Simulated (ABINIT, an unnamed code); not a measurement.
# A GW chain in ABINIT: MgTe (Fm-3m), part 3 of 3

Aim: the G0W0 gap of MgTe (Fm-3m) on LDA, step by step.

ABINIT 10.8.3; LDA and many-body steps on it, plane waves. Known limits of the many-body steps: not at the basis limit; exchange with frozen shells missing; no spin-orbit coupling; coarse k mesh.

So far. Step 3 (Bands along the symmetry lines): The gap is 0.348 eV, −0.005 eV from the run before at this level. Step 4 (Empty states on the mesh, 4×4×4 mesh, 185 bands): On this mesh the gap is 0.353 eV.

## (5) Screening, 4×4×4 mesh, 169 bands, screening to 217.7 eV

The RPA dielectric matrix is built and inverted for each q.

This step: RPA screening on LDA, plane waves, norm-conserving pseudopotentials.

The input, run.abi:

```
acell 3*1.0 Angstrom
rprim 
  -0.000000000000 2.972395220000 2.972395220000
  2.972395220000 -0.000000000000 2.972395220000
  2.972395220000 2.972395220000 -0.000000000000
ntypat 2
znucl 12 52
natom 2
typat 1 2
xred 
  0.000000000000 0.000000000000 0.000000000000
  0.500000000000 0.500000000000 0.500000000000
pp_dirpath "pseudos"
pseudos "Mg.upf, Te.upf"
ecut 38
ngkpt 4 4 4
nshiftk 1
shiftk 0 0 0
kptopt 1
chksymbreak 0
istwfk *1
occopt 1
irdwfk 1
optdriver 3
nband 169
ecuteps 8
inclvkb 2
awtr 1
symchi 1
indata_prefix "in"
outdata_prefix "out"
tmpdata_prefix "tmp"
```

Launch:

```sh
$ OMP_NUM_THREADS=1 mpirun -n 4 abinit run.abi > log
```

Numbers of over 12 decimals in the logs are rounded to 6 here.

What it wrote:

```text
.Version 10.8.3 of ABINIT. v10.8.2 released Aug 2026.

 Symmetries : space group Fm -3 m (#225); Bravais cF (face-center cubic)
[... echo of the input left out ...]
== DATASET  1 ==================================================================
-   mpi_nproc: 4, omp_nthreads: 1 (-1 if OMP is not activated)

--- !DatasetInfo
iteration_state: {dtset: 1, }
dimensions: {natom: 2, nkpt: 8, mband: 169, nsppol: 1, nspinor: 1, nspden: 1, mpw: 3996, }
cutoff_energies: {ecut:  38.0, pawecutdg:  -1.0, }
electrons: {nelect:   2.60000000E+01, charge:   0.00000000E+00, occopt:   1.00000000E+00, tsmear:   1.00000000E-02, }

 SCREENING: Calculation of the susceptibility and dielectric matrices

 Based on a program developped by R.W. Godby, V. Olevano, G. Onida, and L. Reining.
 Incorporated in ABINIT by V. Olevano, G.-M. Rignanese, and M. Torrent.
.Using double precision arithmetic ; gwpc =  8

[... cell and pseudopotentials left out ...]
--------------------------------------------------------------------------------

 ==== K-mesh for the wavefunctions ====
 Number of points in the irreducible wedge :     8
[... list of points left out ...]
 Together with 48 symmetry operations and time-reversal symmetry
 yields    64 points in the full Brillouin Zone.

 ==== Q-mesh for the screening function ====
 Number of points in the irreducible wedge :     8
[... list of points left out ...]
 Together with 48 symmetry operations and time-reversal symmetry
 yields    64 points in the full Brillouin Zone.

 setmesh: FFT mesh size selected  =    32x   32x   32
          total number of points  =        32768

 vcoul_init : cutoff-mode = AUXILIARY_FUNCTION
 q-points for optical limit:   1
     1)      0.000010    0.000020    0.000030

- screening: taking advantage of time-reversal symmetry
- Maximum band index for partially occupied states nbvw = 13
- Remaining bands to be divided among processors   nbcw = 156
- Number of bands treated by each node ~39

 Number of electrons calculated from density =   26.0000; Expected =   26.0000
 average of density, n =  0.073355
 r_s =    1.4819
 omega_plasma =   26.1258 [eV]

 calculating chi0 at frequencies [eV] :
  1    0.000000E+00    0.000000E+00
  2    0.000000E+00    2.612577E+01

--------------------------------------------------------------------------------
  q-point number  1        q = ( 0.000000, 0.000000, 0.000000) [r.l.u.]
--------------------------------------------------------------------------------
[... chi0 elements left out ...]
 For q-point:  0.000010 0.000020 0.000030
  dielectric constant =  13.8235
  dielectric constant without local fields =  15.7626

  Average fulfillment of the sum rule on Im[epsilon] for q-point    1 :     87.69  [%]
[... wings left out ...]
  q-point number  2        q = ( 0.250000, 0.000000, 0.000000) [r.l.u.]
--------------------------------------------------------------------------------
[... chi0 elements left out ...]
  Average fulfillment of the sum rule on Im[epsilon] for q-point    2 :    105.54  [%]

 [... 6 further q-points ...]
```

This step gave:

```
ε∞ with local fields, on this mesh, along the program's q direction : 13.82
the same without local fields                                       : 15.76
plasma frequency                                                    : 26.13 eV
plane waves in the screening matrix                                 : 387
```

Local fields lower ε∞ by 12 %. On a Γ-centred mesh this coarse the value itself is usually too large, while a short band sum pulls it down.

## (6) Self-energy, 4×4×4 mesh, 169 bands, screening to 217.7 eV

The self-energy is evaluated for the states that the input lists, and the levels follow from it, in one-shot runs by the linearised quasiparticle equation.

This step: G0W0 on LDA, plane waves, norm-conserving pseudopotentials.

Edit run.abi of step 5 so:

```diff
@@ -23,8 +23,17 @@
 irdwfk 1
-optdriver 3
+optdriver 4
 nband 169
+gwcalctyp 0
+ecutsigx 38
+symsigma 1
+nkptgw 2
+kptgw 
+  0.0000000000 0.0000000000 0.0000000000
+  0.5000000000 0.5000000000 0.0000000000
+bdgw 
+  11 17
+  12 15
 ecuteps 8
-inclvkb 2
-awtr 1
-symchi 1
+irdscr 1
+ppmodel 1
 indata_prefix "in"
```

What it wrote:

```text
.Version 10.8.3 of ABINIT. v10.8.2 released Aug 2026.

 Symmetries : space group Fm -3 m (#225); Bravais cF (face-center cubic)
[... echo of the input left out ...]
== DATASET  1 ==================================================================
-   mpi_nproc: 4, omp_nthreads: 1 (-1 if OMP is not activated)

--- !DatasetInfo
iteration_state: {dtset: 1, }
dimensions: {natom: 2, nkpt: 8, mband: 169, nsppol: 1, nspinor: 1, nspden: 1, mpw: 3996, }
cutoff_energies: {ecut:  38.0, pawecutdg:  -1.0, }
electrons: {nelect:   2.60000000E+01, charge:   0.00000000E+00, occopt:   1.00000000E+00, tsmear:   1.00000000E-02, }

 SIGMA: Calculation of the GW corrections

 Based on a program developped by R.W. Godby, V. Olevano, G. Onida, and L. Reining.
 Incorporated in ABINIT by V. Olevano, G.-M. Rignanese, and M. Torrent.
.Using double precision arithmetic ; gwpc =  8

[... cell and pseudopotentials left out ...]
--------------------------------------------------------------------------------

 ==== K-mesh for the wavefunctions ====
 Number of points in the irreducible wedge :     8
[... list of points left out ...]
 Together with 48 symmetry operations and time-reversal symmetry
 yields    64 points in the full Brillouin Zone.

 ==== Q-mesh for screening function ====
 Number of points in the irreducible wedge :     8
[... list of points left out ...]
 Together with 48 symmetry operations and time-reversal symmetry
 yields    64 points in the full Brillouin Zone.

 vcoul_init : cutoff-mode = AUXILIARY_FUNCTION
 q-points for optical limit:   1
     1)      0.000010    0.000020    0.000030
 setmesh: FFT mesh size selected  =    45x   45x   45
          total number of points  =        91125

 Number of electrons calculated from density =   26.0000; Expected =   26.0000
 average of density, n =  0.073355
 r_s =    1.4819
 omega_plasma =   26.1258 [eV]

 === KS Band Gaps ===
  >>>> For spin  1
   Minimum direct gap =   1.9950 [eV], located at k-point      :   0.0000  0.0000  0.0000
   Fundamental gap    =   0.3532 [eV], Top of valence bands at :   0.0000  0.0000  0.0000
                                       Bottom of conduction at :   0.5000  0.5000  0.0000
 SIGMA fundamental parameters:
 PLASMON POLE MODEL  1
 number of plane-waves for SigmaX                 3839
 number of plane-waves for SigmaC and W            387
 number of plane-waves for wavefunctions          3839
 number of bands                                   169
 number of independent spin polarizations            1
 number of spinorial components                      1
 number of k-points in IBZ                           8
 number of q-points in IBZ                           8
 number of symmetry operations                      48
 number of k-points in BZ                           64
 number of q-points in BZ                           64
 number of frequencies for dSigma/dE                 9
 frequency step for dSigma/dE [eV]                0.25
 number of omega for Sigma on real axis              0
 max omega for Sigma on real axis  [eV]           0.00
 zcut for avoiding poles [eV]                     0.10

 EPSILON^-1 parameters (SCR file):
 dimension of the eps^-1 matrix on file            387
 dimension of the eps^-1 matrix used               387
 number of plane-waves for wavefunctions          3839
 number of bands                                   169
 number of q-points in IBZ                           8
 number of frequencies                               2
 number of real frequencies                          1
 number of imag frequencies                          1

 matrix elements of self-energy operator (all in [eV])

 Perturbative Calculation

--- !SelfEnergy_ee
iteration_state: {dtset: 1, }
kpoint     : [   0.000,    0.000,    0.000, ]
spin       : 1
KS_gap     :    1.995
QP_gap     :    3.374
Delta_QP_KS:    1.379
data: !SigmaeeData |
     Band     E0 <VxcDFT>   SigX SigC(E0)      Z dSigC/dE  Sig(E)    E-E0       E
       11   4.107 -12.396 -15.095   1.379   0.790  -0.266 -13.439  -1.042   3.065
       12   4.107 -12.396 -15.095   1.379   0.790  -0.266 -13.439  -1.042   3.065
       13   4.107 -12.396 -15.095   1.379   0.790  -0.266 -13.439  -1.042   3.065
       14   6.102 -11.658  -7.337  -3.902   0.802  -0.247 -11.322   0.336   6.438
       15  10.177  -8.840  -3.933  -4.402   0.799  -0.251  -8.436   0.404  10.581
       16  10.177  -8.840  -3.933  -4.402   0.799  -0.251  -8.436   0.404  10.581
       17  10.177  -8.840  -3.933  -4.402   0.799  -0.251  -8.436   0.404  10.581

--- !SelfEnergy_ee
iteration_state: {dtset: 1, }
kpoint     : [   0.500,    0.500,    0.000, ]
spin       : 1
KS_gap     :    2.160
QP_gap     :    3.536
Delta_QP_KS:    1.376
data: !SigmaeeData |
     Band     E0 <VxcDFT>   SigX SigC(E0)      Z dSigC/dE  Sig(E)    E-E0       E
       12   2.300 -11.354 -14.423   1.772   0.780  -0.281 -12.366  -1.012   1.288
       13   2.300 -11.354 -14.423   1.772   0.780  -0.281 -12.366  -1.012   1.288
       14   4.460 -10.109  -6.236  -3.419   0.801  -0.249  -9.745   0.364   4.824
       15   7.221  -8.214  -3.962  -3.908   0.808  -0.238  -7.936   0.278   7.500

== END DATASET(S) ==============================================================
================================================================================

 -outvars: echo values of variables after computation  --------
           etotal      0.0000000000E+00
            nband         169
             nkpt           8
          spgroup         225
 [... the other variables as echoed above ...]

 Calculation completed.
```

This step gave:

- G0W0 gap on the points computed: 1.759 eV
- starting gap on the mesh: 0.3532 eV
- k of the valence top: 0, 0, 0
- k of the conduction bottom: 0.5, 0.5, 0
- Z at the valence top: 0.79
- Z at the conduction bottom: 0.801
- least direct G0W0 gap on the computed points: 3.373 eV

The gap on the mesh goes from 0.35 eV to 1.76 eV, a correction of +1.41 eV.

Limits: finite bands, cutoff and mesh; exchange with frozen shells missing; no spin-orbit coupling; coarse k mesh. v1 is the top filled band, c1 the lowest empty one. The levels before and after the correction (eV, zero at the valence-band top of each column):

```
           conduction bottom  valence top
Kohn-Sham               0.35         0.00
     G0W0               1.76         0.00
```

```
                       level  energy (eV)
Kohn-Sham            Γ v3-v1        0.000
Kohn-Sham               Γ c1        1.995
Kohn-Sham            Γ c2-c4        6.071
Kohn-Sham  (0.5 0.5 0) v2-v1       -1.807
Kohn-Sham     (0.5 0.5 0) c1        0.353
Kohn-Sham     (0.5 0.5 0) c2        3.115
     G0W0            Γ v3-v1        0.000
     G0W0               Γ c1        3.373
     G0W0            Γ c2-c4        7.516
     G0W0  (0.5 0.5 0) v2-v1       -1.777
     G0W0     (0.5 0.5 0) c1        1.759
     G0W0     (0.5 0.5 0) c2        4.435
```

## (8) Outcome

```yaml
lda_gap: 0.35 eV, indirect
g0w0_gap_on_the_mesh: 1.76 eV
gw_settings: 4×4×4 mesh, 169 bands, screening to 217.7 eV, Godby-Needs plasmon pole
known_limits: not at the basis limit; exchange with frozen shells missing; no spin-orbit coupling; coarse k mesh
```

What this shows: G0W0 moves the gap on the mesh from 0.35 eV to 1.76 eV (+1.41 eV), with Z of 0.79 and 0.80 at the edges. Local fields lower the RPA ε∞ on this mesh from 15.76 to 13.82; a Γ-centred mesh this coarse tends to raise both, most where the direct gap is narrow, while a short band sum lowers them. Only 2 of the mesh's irreducible points were corrected, so a valley elsewhere could overtake. Bands and cutoff are finite, so the gap is not at the basis limit. The miss can reach some tenths of an eV and take either sign; the mesh is an error of its own. In the G0W0 run levels were corrected at 2 k points alone, so a gap called «on the mesh» is the least over those, and an edge elsewhere would be missed. The 4×4×4 mesh is coarse for this cell, which bears on the long-range parts of exchange and screening. The norm-conserving file of at least one element keeps a d shell over frozen s and p shells of the same row. Exchange with those shells is missing from the self-energy, an error of 0.3 to 0.9 eV in cases checked, whose sign depends on which edge lies on those atoms. The many-body steps are scalar-relativistic: spin-orbit coupling is not in them.

[Paths, hosts, dates, memory and timing lines, banners, echoed tables and standing remarks are left out of the program output.]

[Logs are printed without paths, hosts, clocks, repeated set-up lines and the standing remarks that a program may print on its own settings, such as how far it seeks lower states.]

[Runs of the session that timed out or met a known fault of the program may be left out.]

[Hosts, paths, dates, database ids (printed as entryN), source tags and the programs' standing remarks are cut or masked in the printed files.]

[G0W0 gaps are taken among the corrected bands and points alone; a level outside them can change the order at an edge.]

[Where the unnamed code stands beside ABINIT at settings called matched, ABINIT's density can come from a denser mesh and the files from another edition; pairs whose starting gaps differed by over 0.03 eV were left out, so agreement reads better than it is.]
